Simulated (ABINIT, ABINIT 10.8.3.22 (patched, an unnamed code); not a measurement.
**A GW run on SrCl2 (Fm-3m) in ABINIT, with inputs changed**

Aim: change inputs of a GW run on SrCl2 (Fm-3m) and see what moves.

Calculated with ABINIT 10.8.3.22 (patched build); PBE and many-body steps on it, plane waves.

This is a report of a sequence of runs, with most program output left out.

## 1. The starting structure

It takes space group Fm-3m (No. 225, cubic). The conventional cell has a = 6.977 Å, b = 6.977 Å, c = 6.977 Å, α = 90.00°, β = 90.00°, γ = 90.00°. Nearest to Sr lie 8 Cl at 3.02 Å. Cl has 4 Sr at 3.02 Å nearest. Farther neighbours and most contacts between anions are not listed.

The cell and positions come from the Crystallography Open Database and are kept as given unless a step says otherwise.

## 2. Screening, 2×2×2 mesh, 68 bands, screening to 114.3 eV

This step: ABINIT 10.8.3.22 (patched build); RPA screening on PBE, plane waves, norm-conserving pseudopotentials.

The RPA dielectric matrix is built and inverted for each q.

File run.abi:

```
acell 3*1.0 Angstrom
rprim 
  -0.000000000000 3.488350000000 3.488350000000
  3.488350000000 -0.000000000000 3.488350000000
  3.488350000000 3.488350000000 -0.000000000000
ntypat 2
znucl 38 17
natom 3
typat 1 2 2
xred 
  0.000000000000 0.000000000000 0.000000000000
  0.250000000000 0.250000000000 0.250000000000
  0.750000000000 0.750000000000 0.750000000000
pp_dirpath "pseudos"
pseudos "Sr.upf, Cl.upf"
ecut 28
ngkpt 2 2 2
nshiftk 1
shiftk 0 0 0
kptopt 1
chksymbreak 0
istwfk *1
occopt 1
irdwfk 1
optdriver 3
nband 68
ecuteps 4.2
inclvkb 2
awtr 1
symchi 1
indata_prefix "in"
outdata_prefix "out"
tmpdata_prefix "tmp"
```

Started as:

```bash
$ abinit run.abi > log
```

Run time: 10 s. Hardware: 1 MPI rank of Arm Neoverse V1, shared host; peak memory 0.2 GiB.

Numbers from this step:

```yaml
eps_infinity_with_local_fields_on_this_mesh_along_the_program_s_q_direction: 2.864
the_same_without_local_fields: 3.370
plasma_frequency: 19.74 eV
plane_waves_in_the_screening_matrix: 259
```

Local fields lower ε∞ by 15 %. On a Γ-centred mesh this coarse the value itself is usually too large, while a short band sum pulls it down.

## 3. Base

The self-energy is evaluated for the states that the input lists, and the levels follow from it, in one-shot runs by the linearised quasiparticle equation.

This step: G0W0 on PBE, plane waves, norm-conserving pseudopotentials.

run.abi: that of step 2 with these lines changed.

```diff
@@ -24,8 +24,17 @@
 irdwfk 1
-optdriver 3
+optdriver 4
 nband 68
+gwcalctyp 0
+ecutsigx 28
+symsigma 1
+nkptgw 2
+kptgw 
+  0.5000000000 0.5000000000 0.0000000000
+  0.0000000000 0.0000000000 0.0000000000
+bdgw 
+  10 14
+  10 15
 ecuteps 4.2
-inclvkb 2
-awtr 1
-symchi 1
+irdscr 1
+ppmodel 1
 indata_prefix "in"
```

Started as:

```bash
$ abinit run.abi > log
```

Elapsed: 12 s, on 1 MPI rank; peak memory 0.22 GiB.

Numbers from this step:

- G0W0 gap on the points computed: 7.261 eV
- starting gap on the mesh: 5.343 eV
- k of the valence top: 0.5, 0.5, 0
- k of the conduction bottom: 0, 0, 0
- Z at the valence top: 0.811
- Z at the conduction bottom: 0.864
- least direct G0W0 gap on the computed points: 7.663 eV

The gap on the mesh goes from 5.34 eV to 7.26 eV, a correction of +1.92 eV.

## 4. Smaller part of the screening matrix

run.abi: that of step 3 with these lines changed.

```diff
@@ -36,3 +36,3 @@
   10 15
-ecuteps 4.2
+ecuteps 2.1
 irdscr 1
```

Started as:

```bash
$ abinit run.abi > log
```

The job ended after 3.9 s (1 MPI rank; peak memory 0.19 GiB).

Numbers from this step:

- G0W0 gap on the points computed: 7.191 eV
- starting gap on the mesh: 5.343 eV
- k of the valence top: 0.5, 0.5, 0
- k of the conduction bottom: 0, 0, 0
- Z at the valence top: 0.825
- Z at the conduction bottom: 0.867
- least direct G0W0 gap on the computed points: 7.601 eV

## 5. Another k mesh than the file's

run.abi: that of step 4 with these lines changed.

```diff
@@ -16,3 +16,3 @@
 ecut 28
-ngkpt 2 2 2
+ngkpt 3 3 3
 nshiftk 1
@@ -36,3 +36,3 @@
   10 15
-ecuteps 2.1
+ecuteps 4.2
 irdscr 1
```

Started as:

```bash
$ abinit run.abi > log
```

Run time: 1.4 s. Hardware: 1 MPI rank; peak memory 0.05 GiB.

The run stopped with an error after 1.4 s.

The program's words: Cannot continue, basic dimensions/parameters reported in the header do not agree with input file. Check consistency between the content of the WFK external file and the input file.

The fault put into this input: another k mesh than the file's.

## 6. The runs together

Times are wall times on 1 MPI rank of Arm Neoverse V1, shared host, good to a factor of about two. A run's time includes the screening step that it read.

```tsv
run	mesh	bands	screening cutoff (eV)	DFT gap (eV)	gap on the mesh (eV)	direct (eV)	ε∞ used	time
base	2×2×2	68	114.3	5.343	7.261	7.663	2.86	22 s
smaller part of the screening matrix	2×2×2	68	57.1	5.343	7.191	7.601	2.86	14 s
```

## 7. Outcome

```
base                                 : 7.261 eV
smaller part of the screening matrix : 7.191 eV
known limits                         : not at the basis limit; no spin-orbit coupling; coarse k mesh
```

In words: Smaller part of the screening matrix: −0.070 eV against base (keys changed: ecuteps). Bands and cutoff are finite, so the gap is not at the basis limit. The miss can reach some tenths of an eV and take either sign; the mesh is an error of its own. In the G0W0 runs levels were corrected at 2 k points alone, so a gap called «on the mesh» is the least over those, and an edge elsewhere would be missed. The 2×2×2 mesh is coarse for this cell, which bears on the long-range parts of exchange and screening. The many-body steps are scalar-relativistic: spin-orbit coupling is not in them.

[Paths, hosts, dates, memory and timing lines, banners, echoed tables and standing remarks are left out of the program output.]

[Logs are printed without paths, hosts, clocks, repeated set-up lines and the standing remarks that a program may print on its own settings, such as how far it seeks lower states.]

[Runs of the session that timed out or met a known fault of the program may be left out.]

[Hosts, paths, dates, database ids (printed as entryN), source tags and the programs' standing remarks are cut or masked in the printed files.]

[G0W0 gaps are taken among the corrected bands and points alone; a level outside them can change the order at an edge.]

[Where the unnamed code stands beside ABINIT at settings called matched, ABINIT's density can come from a denser mesh and the files from another edition; pairs whose starting gaps differed by over 0.03 eV were left out, so agreement reads better than it is.]
